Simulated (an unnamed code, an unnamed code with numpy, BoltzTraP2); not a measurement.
# ZnSe (Stilleite): band edges, effective masses and transport, part 2 of 2

Wanted: the gap, valleys, effective masses and constant-relaxation-time transport of ZnSe (Stilleite).

unnamed code; DFT LDA, scalar-relativistic, plane waves, PAW.

So far, electron density-of-states mass at 300 K (m_e): step 6 (Boltzmann transport at constant relaxation time) 0.0858. Also gap on the ground-state mesh (eV): 1.03 in steps 2, 3 and 5.

### Step 7. The same bands in BoltzTraP2

BoltzTraP2 reads the same dense bands, as an independent check.

This step: DFT LDA, scalar-relativistic, plane waves, PAW; rigid bands, constant relaxation time (BoltzTraP2 26.3.1).

Launch:

```console
$ btp2 -vv -n 4 interpolate -m 5 -e -0.1 -E 0.1 boltztrap.boltztrap
$ btp2 -vv -n 4 integrate interpolation.bt2 300:801:250
```

Elapsed: 4.5 s, on 4 threads of Arm Neoverse V2, shared host; peak memory 0.42 GiB; 5 s of CPU time.

Resolved: 1.6 or more steps of the interpolation mesh to the thermal or Fermi wavevector, and some 400 points in the thermal shell; interpolated between the rows of .condtens and .halltens to the stated doping; x, y and z agree. Transport, by row:

```
T (K)  doping (cm^-3, + holes)  mu - E_VBM (eV)  S x (uV/K)  sigma/tau x (1/(Ω m s))  kappa_e/tau x (W/(m K s))  R_H xyz, B along z (cm³/C)  resolved by the mesh
  300                 -1.00e21            2.436       -29.8                  7.27e19                    5.25e14                    -0.00491                   yes
  300                 -3.00e20            1.992       -17.7                  3.28e19                    2.01e14                     -0.0181                    no
  300                 -1.00e20            1.631       -31.6                  1.35e19                    1.23e14                     -0.0676                    no
  300                 -3.00e19            1.358         -20                  7.22e18                    3.66e13                      -0.182                    no
  300                 -1.00e19            1.205       -47.9                  3.09e18                    1.21e13                      -0.518                    no
  300                 -1.00e18            1.057        -176                  3.38e17                    1.44e12                       -5.63                    no
  300                  1.00e18           0.1078       590.7                  4.23e16                    2.26e11                        6.57                   yes
  300                  1.00e19           0.0471       392.8                  4.25e17                    2.28e12                        0.66                   yes
  300                  3.00e19           0.0159       299.1                  1.29e18                    6.93e12                       0.222                   yes
  300                  1.00e20          -0.0243         198                  4.44e18                    2.45e13                      0.0681                   yes
  300                  3.00e20          -0.0772       115.4                  1.34e19                    8.40e13                      0.0218                    no
  300                  1.00e21           -0.182        56.4                  4.37e19                    2.88e14                     0.00615                   yes
  550                 -1.00e21            2.421         -52                  7.14e19                    1.09e15                    -0.00497                   yes
  550                 -3.00e20            1.986       -23.8                  3.06e19                    4.00e14                     -0.0196                   yes
  550                 -1.00e20            1.623       -37.2                  1.46e19                    1.99e14                     -0.0622                    no
  550                 -3.00e19             1.35       -57.4                  6.22e18                    7.29e13                      -0.206                    no
  550                 -1.00e19            1.192       -98.7                  2.50e18                    2.75e13                      -0.621                    no
  550                 -1.00e18            1.016        -261                  2.81e17                    2.90e12                       -6.31                    no
  550                  1.00e18           0.2424       660.2                  4.36e16                    4.23e11                        6.43                   yes
  550                  1.00e19           0.1324         462                  4.37e17                    4.26e12                       0.643                   yes
  550                  3.00e19           0.0784       367.9                  1.31e18                    1.29e13                       0.214                   yes
  550                  1.00e20           0.0146       266.1                  4.38e18                    4.39e13                      0.0639                   yes
  550                  3.00e20           -0.056       178.2                  1.31e19                    1.38e14                      0.0207                   yes
  550                  1.00e21          -0.1726        97.5                  4.23e19                    4.90e14                     0.00583                   yes
  800                 -1.00e21              2.4       -68.6                  7.18e19                    1.67e15                    -0.00498                   yes
  800                 -3.00e20            1.976       -33.8                  3.01e19                    6.00e14                     -0.0198                   yes
  800                 -1.00e20            1.612       -49.9                  1.46e19                    2.74e14                     -0.0623                   yes
  800                 -3.00e19            1.336       -84.6                  5.89e18                    1.03e14                      -0.213                    no
  800                 -1.00e19            1.171      -140.2                  2.32e18                    3.73e13                      -0.639                    no
  800                 -1.00e18           0.9587      -313.9                  2.58e17                    3.82e12                        -6.4                    no
  800                  1.00e18           0.3928         703                  4.31e16                    7.96e11                        6.07                   yes
  800                  1.00e19           0.2334         508                  4.30e17                    6.16e12                       0.616                   yes
  800                  3.00e19           0.1561       413.8                  1.29e18                    1.85e13                       0.205                   yes
  800                  1.00e20           0.0677       311.5                  4.29e18                    6.24e13                      0.0611                   yes
  800                  3.00e20          -0.0234       221.2                  1.28e19                    1.92e14                        0.02                   yes
  800                  1.00e21          -0.1567       132.9                  4.13e19                    6.74e14                     0.00567                   yes
```

Where its mesh resolves the carriers it lies within 4 µV/K of the own sums, in the mean over directions.

### Step 8. Transport again, with the gap or the interpolation changed

Another number of star functions tests whether the interpolation has settled.

This step: DFT LDA, scalar-relativistic, plane waves, PAW (unnamed code with numpy post-processing).

This step gave:

```
electron density-of-states mass at 300 K : 0.0847 m_e, all valleys; rough where light
```

Mean of the diagonal. Seebeck coefficient against n-type doping:

| n-type doping (cm^-3) | 300 K (μV/K) | 600 K (μV/K) | 900 K (μV/K) |
| --- | --- | --- | --- |
| 1.0e17 | - | -468 | -471 |
| 1.0e18 | - | -274 | -331 |
| 3.0e18 | - | -189 | -243 |
| 1.0e19 | - | -112 | -156 |
| 3.0e19 | -31 | -64.2 | -95 |
| 1.0e20 | -19.1 | -36.5 | -55.1 |
| 3.0e20 | -12.1 | -23.9 | - |
| 1.0e21 | - | - | - |

Mean of the diagonal. Seebeck coefficient against p-type doping:

| p-type doping (cm^-3) | 300 K (μV/K) | 600 K (μV/K) | 900 K (μV/K) |
| --- | --- | --- | --- |
| 1.0e17 | 786 | 867 | 133 |
| 1.0e18 | 587 | 670 | 700 |
| 3.0e18 | 493 | 575 | 624 |
| 1.0e19 | 390 | 471 | 523 |
| 3.0e19 | 296 | 377 | 428 |
| 1.0e20 | 197 | 276 | 326 |
| 3.0e20 | 115 | 187 | 236 |
| 1.0e21 | 56.5 | 106 | 146 |

The hot, lightly doped rows show conduction by both carriers. Its onset is set by the gap, which a semilocal level does not get right.

Settings: bands on 20×20×20 points, 3700 star functions (12 a point), sums on 120×120×120; no shift of the gap.

For p-type 1e18 cm⁻³ at 900 K the Seebeck coefficient goes from 699 to 700 µV/K.

### Step 9. Results

| Property | Result |
| --- | --- |
| gap | 1.032 eV, direct |
| valence-band maximum | Γ |
| conduction-band minimum | Γ |
| electron masses (mₑ) | 0.0785, 0.0785, 0.0785 |
| hole masses along [100], from the top branch down (mₑ) | 0.592, 0.592, 0.0818 |
| hole masses along [111], from the top branch down (mₑ) | 1.3, 1.3, 0.0712 |
| Seebeck coefficient at 300 K, p-type 1e19 cm⁻³ (x, y, z) | 389, 389, 389 µV/K |

ZnSe (Stilleite) has a direct gap of 1.03 eV at this level, from Γ to Γ, with conductivity masses of 0.079 mₑ (from the curvature) for electrons and 0.64 mₑ (thermal average) for holes. The conduction valley is nearly isotropic. The valence top is 3-fold degenerate, so holes have several branches whose masses depend on direction. Spin–orbit coupling, left out here, would split a branch off, which lowers the hole density of states and the p-type Seebeck coefficient. At 1e20 cm⁻³ and 300 K the power factor over τ is larger for holes, by a factor of 33; equal relaxation times are assumed, which favours heavy bands. At low doping and high temperature, carriers excited across this gap cut the Seebeck coefficient and raise the Lorenz number. BoltzTraP2 and the finer own interpolation differ by 3 µV/K in the median over 5 shared points, 4 at most. In a two-band k·p picture mₑ/m* = 1 + E_P/E_g, which gives a Kane energy of 12 eV: the mass scales with the gap, so a level that opens the gap makes the electrons heavier. Between 1e17 and 1e18 cm⁻³ the Seebeck coefficient of holes falls by 198 µV/K, the (k/e) ln 10 = 198 µV/K a decade of a non-degenerate gas. Semilocal functionals usually give gaps that are too small, and light masses that are too light along with them. Spin–orbit coupling is left out, which can shift and split bands of the heavier elements. The cell is held at the given size, where this functional leaves a pressure of -3.4 GPa; gaps, masses and elastic constants belong to that cell.

[Launcher and loader lines and one remark on files are left out of these logs.]

[Logs are printed without paths, hosts, clocks, repeated set-up lines and the standing remarks that a program may print on its own settings, such as how far it seeks lower states.]

[Hosts, paths, dates, database ids (printed as entryN), source tags and the programs' standing remarks are cut or masked in the printed files.]
